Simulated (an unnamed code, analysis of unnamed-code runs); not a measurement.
# V_Cl in AlClO (Pmmn), charge 0, part 2 of 2

One charge state (0) of a vacancy in AlClO (Pmmn), run in a cell of 96 host atoms with 1 Cl taken out.

unnamed code; plane-wave PAW DFT, PBEsol; relaxation and single points of a defect supercell.

So far: Starting point; Relaxing the atoms, PBEsol.

### Step 3. Single point on the relaxed structure

Level of this step: plane-wave PAW DFT, PBEsol; single point of a neutral defect supercell on the structure relaxed with PBEsol (unnamed code).

This run also reports how far each state near the gap is spread, and the spin density at the nuclei.

q0_M1.point/input.yaml reads:

```yaml
crystal:
  checkpoint: "../q0_M1.relax_smeared.run"
  host: checkpoint
basis:
  ecutwfc: 420
  xc_grid: 2
hamiltonian:
  xc: pbesol
kpoints:
  mp_grid: { grid: [1, 1, 1] }
magnetization:
  spin_polarized: true
  initial_magnetization: 1
  spin_locking: { lock_magnetization: hard }
scf:
  occupations: { method: fermi_dirac, width: 0.01 }
  max_iter: 80
output:
  forces: true
  eigenvalues: true
  charged_corrections:
    epsilon: [3.43, 2.94, 3.12]
    static_epsilon: [9.45, 5.08, 4.65]
    defect_position: [0.5, 0.5, 0.349181]
  eigenstates: { localisation: true }
  populations: true
  efg: {}
  band_densities: [{ bands: [v1, v1] }, { bands: [c1, c1] }]
  write_density: true
  write_potential: true
  volumetric_format: npy
  elf: true
checkpoint:
  read: "../q0_M1.relax_smeared.run"
  write: "../q0_M1.point.run"
  compress: false
  write_wavefunctions: false
  write_every: 100000
```

Launch:

```sh
$ dft run input.yaml --threads 4 --pin off --max-ram 7536MiB --backend cpu --events-out ev --progress --plain --runs-dir out
```

Numbers of over 12 decimals in the logs are rounded to 6 here.

What it wrote:

```text
[...]
crystal.checkpoint: the structure is that of <dir>, a `relax` run, at its step 6: its result, under pbesol at a charge of 0 e; 95 atoms read, 0 with a starting moment; crystal.structure_sha256 for this input is
[...]
Crystal: 95 atoms, lattice volume = 1514.119 Å³
Basis set: ecut = 420 eV, 29527 PW (Γ), exchange–correlation on 144×144×240 points (8 copies of the dense FFT grid, shifted against one another)
Bands: 348, of which v1, the nominal top of the filled ones, is band 253 counted from 1 (252 counted from 0)
Symmetry: 1 space group operations
[...]
k-points: 1
[...]
Stability of the state it starts from, as read at its close in the collinear treatment: not read negative (Ritz values of 1 − χ₀K, real part plus size of imaginary part, from 1.0 to 1.3, by its mixing steps under no symmetry); [...]
Starting moments: Σ|m| = 1 μB on 95 of 95 sites; this step starts from the density that it was given
[...]
SCF iter   1: F=—  HF=-67762.162192 eV  |F-HF|=—  |Δ(HF+E_count)|=         —  Δρ=8.06e-7 (↑8.06e-7 ↓8.03e-7)  dr2=3.78e-8  dr2_m=1.27e-10  M=1.000 μB ∫|m|=1.034 μB  β_m=0.30  ethr=2.37e-11  ⟨swp⟩=5.0  Hψ=1665  notcnv=0
[...]
SCF iter   2: F=-67762.162192 eV  HF=-67762.162192 eV  |F-HF|=2.00e-8  |Δ(HF+E_count)|=   1.02e-8  Δρ=5.54e-7 (↑5.54e-7 ↓5.45e-7)  dr2=1.86e-8  dr2_m=6.86e-11  M=1.000 μB ∫|m|=1.034 μB  ethr=7.49e-12  ⟨swp⟩=7.5  Hψ=3465  notcnv=0
SCF 1 converged in 2 iterations: F = -67762.162192 eV  dr2 = 1.86e-8
[...]
SCF converged after 2 iterations
[...]
Magnetization: 1.0000 μB (253.0000 up, 252.0000 down)
Absolute magnetization: 1.0380 μB (∫|ρ↑−ρ↓|, with the PAW one-centre terms)
[...]
Per-site moments (μB) at R_I (Å): [(0.000262224, 0.771192), (0.000262328, 0.771174), (1.2336621751819228e-5, 0.771371), [... 92 left out ...]
Free energy (F): -67762.162192 eV
[...]
Internal energy: -67762.162192 eV  (E = F + TS)
E sigma→0 (E₀):  -67762.162192 eV
Fermi energy:    6.728381 (↑ 7.367044, ↓ 5.190909) eV
[...]
--- Forces (eV/Å), atoms counted from 1 ---
  atom   1  Al     0.00010875    -0.00005143    -0.00129059
  atom   2  Al    -0.00036879     0.00002717    -0.00184470
  [... 23 atoms left out ...]
  atom  26  Al     0.00029580    -0.00052694    -0.00299979
  [... 3 atoms left out ...]
  atom  30  Cl     0.00009765    -0.00002833    -0.00023050
  [... 3 atoms left out ...]
  atom  34  O      0.00000950     0.00035479     0.00239974
  [... 14 atoms left out ...]
  atom  49  Al     0.00065280    -0.00039831    -0.00081061
  [... 4 atoms left out ...]
  atom  54  Cl    -0.00005080    -0.00014730    -0.00078692
  [... 2 atoms left out ...]
  atom  57  O      0.00017528     0.00161540     0.00166447
  [... 19 atoms left out ...]
  atom  77  Cl    -0.00032327     0.00076552    -0.00002733
  [... 2 atoms left out ...]
  atom  80  O      0.00066036    -0.00014798     0.00188929
  atom  81  O     -0.00033544    -0.00090130     0.00078914
  [... 12 atoms left out ...]
  atom  94  O      0.00030943     0.00004166     0.00209632
  [... 1 atom left out ...]
  max |Σ_I F_I| component: 1.49e-5 eV/Å
--- PAW observables at the nuclei: V_zz in 10²¹ V/m², potentials from the cell's mean, atoms counted from 1 ---
  [... 50 lines on atoms farther from the defect left out ...]
  atom  26  Al V_zz =    -1.913992   η = 0.6805   by run symmetry: allowed
            electrostatic potential = -1225.361693 V   contact ρ = 10038.583271 e/Å³   contact ρ_s (e/Å³): all electrons +2.346176, valence +2.377991
  [... 6 lines on atoms farther from the defect left out ...]
  atom  30  Cl V_zz =   -11.533253   η = 0.4946   by run symmetry: allowed
[...]
atom  34  O  V_zz =    +1.745827   η = 0.8640   by run symmetry: allowed
[...]
atom  49  Al V_zz =    -1.912158   η = 0.6792   by run symmetry: allowed
[...]
atom  54  Cl V_zz =   -11.531852   η = 0.4955   by run symmetry: allowed
[...]
atom  57  O  V_zz =    +1.746377   η = 0.8635   by run symmetry: allowed
[...]
atom  77  Cl V_zz =    -9.675415   η = 0.0544   by run symmetry: allowed
[...]
atom  80  O  V_zz =    +1.744849   η = 0.8639   by run symmetry: allowed
[...]
atom  81  O  V_zz =    +1.745133   η = 0.8632   by run symmetry: allowed
[...]
atom  94  O  V_zz =    +1.734057   η = 0.1214   by run symmetry: allowed
[...]
--- Band table (eV) ---
[...]
--- Löwdin populations: 95 sites ---
  site symbol       q [e]    m [muB]
     0     Al      1.8841     0.0017
     1     Al      1.8841     0.0017
  [... 23 atoms left out ...]
    25     Al      1.9872     0.3520
  [... 3 atoms left out ...]
    29     Cl      7.1727     0.0201
  [... 3 atoms left out ...]
    33      O      6.8039     0.0126
  [... 14 atoms left out ...]
    48     Al      1.9875     0.3525
  [... 4 atoms left out ...]
    53     Cl      7.1727     0.0201
  [... 2 atoms left out ...]
    56      O      6.8039     0.0127
  [... 19 atoms left out ...]
    76     Cl      7.1793     0.0019
  [... 2 atoms left out ...]
    79      O      6.8039     0.0126
    80      O      6.8039     0.0127
  [... 12 atoms left out ...]
    93      O      6.7996     0.0841
  [... 1 atom left out ...]
  spilling = 0.008316 (of n_electrons = 505.000000)
--- Band densities, each state counted as filled ---
  window                                       electrons  max residual (eV)  cut levels
  bands: [v1, v1]                    1.000000 + 1.000000             5.7e-5           0
  bands: [c1, c1]                    1.000000 + 1.000000             2.2e-5           0
```

Wall time 36 s (4 threads of Arm Neoverse V1, shared host); peak memory 2.8 GiB; 2.3 min of CPU time.

From eigenstates.tsv, first k-point; energies on the run's zero. The participation number counts the atoms that a state is spread over, of 95; bands count from 0.

```tsv
spin	band	energy (eV)	occupation	participation	largest share on	share
down	246	2.741	1.00	10.9	Cl43	0.11
down	247	2.748	1.00	32.9	Cl29	0.05
down	248	2.818	1.00	7.2	Cl29	0.18
down	249	2.942	1.00	8.7	Cl41	0.12
down	250	2.944	1.00	8.8	Cl32	0.12
down	251	2.948	1.00	8.7	Cl19	0.13
down	252	7.426	0.00	6.8	Al49	0.25
down	253	8.773	0.00	78.4	Al49	0.02
down	254	9.461	0.00	75.9	Al15	0.02
down	255	9.748	0.00	68.2	Al27	0.03
down	256	9.788	0.00	27.1	Al76	0.07
up	247	2.748	1.00	33.0	Cl29	0.05
up	248	2.811	1.00	7.2	Cl29	0.19
up	249	2.942	1.00	8.7	Cl41	0.12
up	250	2.944	1.00	8.8	Cl32	0.12
up	251	2.947	1.00	8.8	Cl19	0.13
up	252	6.031	1.00	5.2	Al49	0.29
up	253	8.703	0.00	86.1	Cl17	0.02
up	254	9.417	0.00	84.3	Al15	0.02
up	255	9.433	0.00	5.8	Al26	0.27
up	256	9.727	0.00	71.2	Al50	0.03
up	257	9.787	0.00	27.1	Al76	0.06
```

Under PBEsol at the zone centre alone, the highest filled state is spin up, spread over 5 of 95 atoms, and the lowest empty one, 1.39 eV above it, is spin down, spread over 7 of 95 atoms.

Valence electrons by atom (Löwdin), nearest atoms first, with the excess over far atoms of the same element, which can also hold differences between inequivalent host sites (the log counts sites from 0):

```tsv
atom	distance from the centre (Å)	electrons	excess
Al49	2.27	1.988	0.103
Al26	2.28	1.987	0.102
O94	2.99	6.800	-0.005
Cl54	3.01	7.173	-0.005
Cl30	3.03	7.173	-0.005
O81	3.20	6.804	-0.001
O57	3.21	6.804	-0.001
O80	3.21	6.804	-0.001
```

The largest moments in the atoms' spheres: O94 0.07, Al49 0.04, Al26 0.04, Cl54 0.02, Cl30 0.02, O57 0.01 μB.

Contact couplings A = (2/3) μ0 ge μB gN μN ρs / (2S h), for each element's most abundant magnetic isotope:

```tsv
atom	isotope	distance from the centre (Å)	contact spin density (e/Å³)	A (MHz)
Al49	27Al	2.27	2.35	406.4
Al26	27Al	2.28	2.35	405.3
O94	17O	2.99	0.799	-71.8
Cl54	35Cl	3.01	0.612	39.8
Cl30	35Cl	3.03	0.612	39.7
O57	17O	3.21	0.295	-26.5
O81	17O	3.20	0.295	-26.5
O34	17O	3.21	0.294	-26.4
O80	17O	3.21	0.294	-26.4
Cl5	35Cl	6.27	0.241	15.6
```

Spin density in the ac plane at fractional y = 0.500, through the centre, with atoms of Cl and O within 0.45 Å of it.

Ten even steps from '_' (0.00 e/Å³) to '@' (0.16 e/Å³), each cell a mean:
```
______________________________________________________
______________________________________________________
______________________________________________________
______________________________________________________
______________________________________________________
______________________________________________________
______________________________________________________
______________________________________________________
______________________________________________________
______________________________________________________
__________________________--::________________________
________________________::@@**________________________
______________..__________....________....____________
____________________::==++**++++--..__________________
__________________..::--++++++==--..__________________
______________________....::......____________________
______________________________________________________
______________________________________________________
______________________________________________________
______________________________________________________
______________________________________________________
______________________________________________________
______________________________________________________
______________________________________________________
```
Columns run along a (9.6 Å), rows up along c (16.6 Å). Atoms in or near the plane, at fractional coordinates: Cl at (0.00, 0.35), Cl at (0.25, 0.15), O at (0.25, 0.48), O at (0.00, 0.02), Cl at (0.00, 0.85), Cl at (0.25, 0.65), O at (0.25, 0.98), O at (0.00, 0.52), Cl at (0.75, 0.15), O at (0.75, 0.48), O at (0.50, 0.02), Cl at (0.50, 0.85), Cl at (0.75, 0.65), O at (0.75, 0.98) and more.

ELF in the ac plane at fractional y = 0.500, through the centre, with atoms of Cl and O within 0.45 Å of it. It is the smooth field of the valence electrons, not physical close to the nuclei.

Ten even steps from '_' (0.00) to '@' (0.98), each cell a mean:
```
**++::..++%%++++%%**..::++****==..--####==####--..==++
----::..--**####**--..::--------..::++######++::..::--
##%%##++..__....__..==##%%####%%**::__......__::**%%##
==##%%##--________::##%%##==**%%%%++..______..++%%%%**
%%%%%%**::________..++%%%%%%%%%%##--__________--##%%%%
++==::______....______::==++++==..______..______..--++
______..==**####**==..____________::++######++--______
____::**%%%%%%%%%%%%++..________--##%%%%##%%%%##==____
____::**%%%%++++%%%%++..________--##%%##==**%%##==____
--::..::++########++::..--==--::..--**######**==....::
####++::..::::::::..::**%%######==....::::::....--####
++##**::--**####**--..**##++**##--..++######++..==##**
**++::..++%%++++%%**..::==++++==..--####++####--..==**
----::..--**####**==--++######**----++####**==....::--
##%%##==..__........==%%@@@@@@@@##::......____::**%%##
==##%%##--__________::**%%@@@@%%==..________..++%%%%**
%%%%%%++..____________..::----..______________--##%%%%
++==::________..________________________..______..--++
______..==**####**++::__________..==**######++::______
____..++%%%%%%%%%%%%**..________--##%%%%%%%%%%##--____
____..**%%%%++++%%%%**..________--##%%##==##%%##==____
--::..::++########**::..::--::....==**########==....::
####++::..::::::::....++########--....::::::....--####
++##**::::**####**--..**##++**%%==..==######++..==##**
```
Columns run along a (9.6 Å), rows up along c (16.6 Å). Atoms in or near the plane, at fractional coordinates: Cl at (0.00, 0.35), Cl at (0.25, 0.15), O at (0.25, 0.48), O at (0.00, 0.02), Cl at (0.00, 0.85), Cl at (0.25, 0.65), O at (0.25, 0.98), O at (0.00, 0.52), Cl at (0.75, 0.15), O at (0.75, 0.48), O at (0.50, 0.02), Cl at (0.50, 0.85), Cl at (0.75, 0.65), O at (0.75, 0.98) and more.

Valence density in the ac plane at fractional y = 0.500, through the centre, with atoms of Cl and O within 0.45 Å of it. It is the smooth field of the valence electrons, not physical close to the nuclei.

Ten steps, logarithmic in the rise over the least value, from '_' (0.0 e/Å³) to '@' (6.3 e/Å³), each cell a mean:
```
++++----==##@@@@%%++----==++++==----**@@@@@@**==--==++
----::::--++****++--::::--------::::==++**++==::::----
****++--............--==******++==::..........::==++**
++##**--..________..--**##++****==::..______..::==****
**++==::..__________::==++****++--..__________..--++**
::::..________________..::::::..__________________..::
________..------::..______________..::------::..______
____..::==********==::__________..--++******++--..____
____..--++##******++--..________::==**##++****==::..__
::::::::--++++++++--::::::----::::--==++++++==--::::::
%%**==::::--------::::==##%%%%**--::::------::::--++##
@@%%++----++####**==--++%%@@@@**==--++####**==--==##@@
**++----==##@@@@%%++----==++++----==**@@@@@@**----==++
----::::--==****==--::::::::::::::::==++**++--::::----
****==--..................::..................::==++**
++##**--..__________________________________..::==****
**++==::..____________________________________..--++**
::....____________________________________________..::
________..::----::..______________..::------::..______
______::==********==::__________..--++******++--..____
____..--++##****##++--..________::==****++****==::____
::::..::--++++++++--::..::::::::::--==++**++==--::::::
%%**==::::--------::::==**%%##++--::::------::::--++##
@@%%++----++####++==--++%%@@@@##==--==**##**==--==##@@
```
Columns run along a (9.6 Å), rows up along c (16.6 Å). Atoms in or near the plane, at fractional coordinates: Cl at (0.00, 0.35), Cl at (0.25, 0.15), O at (0.25, 0.48), O at (0.00, 0.02), Cl at (0.00, 0.85), Cl at (0.25, 0.65), O at (0.25, 0.98), O at (0.00, 0.52), Cl at (0.75, 0.15), O at (0.75, 0.48), O at (0.50, 0.02), Cl at (0.50, 0.85), Cl at (0.75, 0.65), O at (0.75, 0.98) and more.

From the caveats of place-levels on the PBEsol run of this state at the zone centre alone, each cut to its opening words:

- charge 0 (1 μB): its only k-point is the zone centre, where a defect's energies can be off by tenths of an eV or more

### Step 4. Results

| Quantity | Value |
| --- | --- |
| charge | 0 |
| total moment | 1.00 μB, locked in the input |
| energy gained in the first finished relaxation of this state as set up | 4.20 eV, from the randomly displaced start |
| largest displacement from the ideal sites | 0.12 Å |
| atoms nearest to the centre | Al 2.27, Al 2.28, O 2.99, Cl 3.01, Cl 3.03, O 3.20, O 3.21, O 3.21, O 3.21 Å |
| highest filled state at the first k-point | spin up, spread over 5 of 95 atoms |
| lowest empty state at the first k-point | 1.39 eV above it, spin down, spread over 7 of 95 atoms |
| largest contact hyperfine coupling | 406 MHz (27Al, Al49) |

In words: At charge 0 the cell relaxes by 4.20 eV from its start (a figure that depends in part on that start) in its first finished relaxation; after the last one (PBEsol) atoms stand up to 0.12 Å from the ideal sites; at the first k-point the highest filled state is spread over 5 of 95 atoms and the lowest empty one lies 1.39 eV above it. place-levels (PBEsol) holds charge 0 at 1 μB, and puts (+1/0) at 3.43 eV above the valence top, with a gap of 5.65 eV. The energy fell by 4.196 eV from the randomly displaced start; against the sites as typed, Cl54 ends farthest off, by 0.12 Å, once the mean shift is taken out. Keep in mind: sampling at the zone centre alone can move energies of charged and open-shell states by tenths of an eV or more in cells of this size; PBEsol makes the gap too small and tends to spread out bound carriers.

[Logs are printed without paths, hosts, clocks, repeated set-up lines and the standing remarks that a program may print on its own settings, such as how far it seeks lower states.]

[Hosts, paths, dates, database ids (printed as entryN), source tags and the programs' standing remarks are cut or masked in the printed files.]

[A defect's name tells the site on which it was built; relaxed atoms can leave that site.]

[For some hosts the program warned that the k-mesh of the response run may be too coarse for force constants and the static dielectric constant; such warnings are not shown here.]
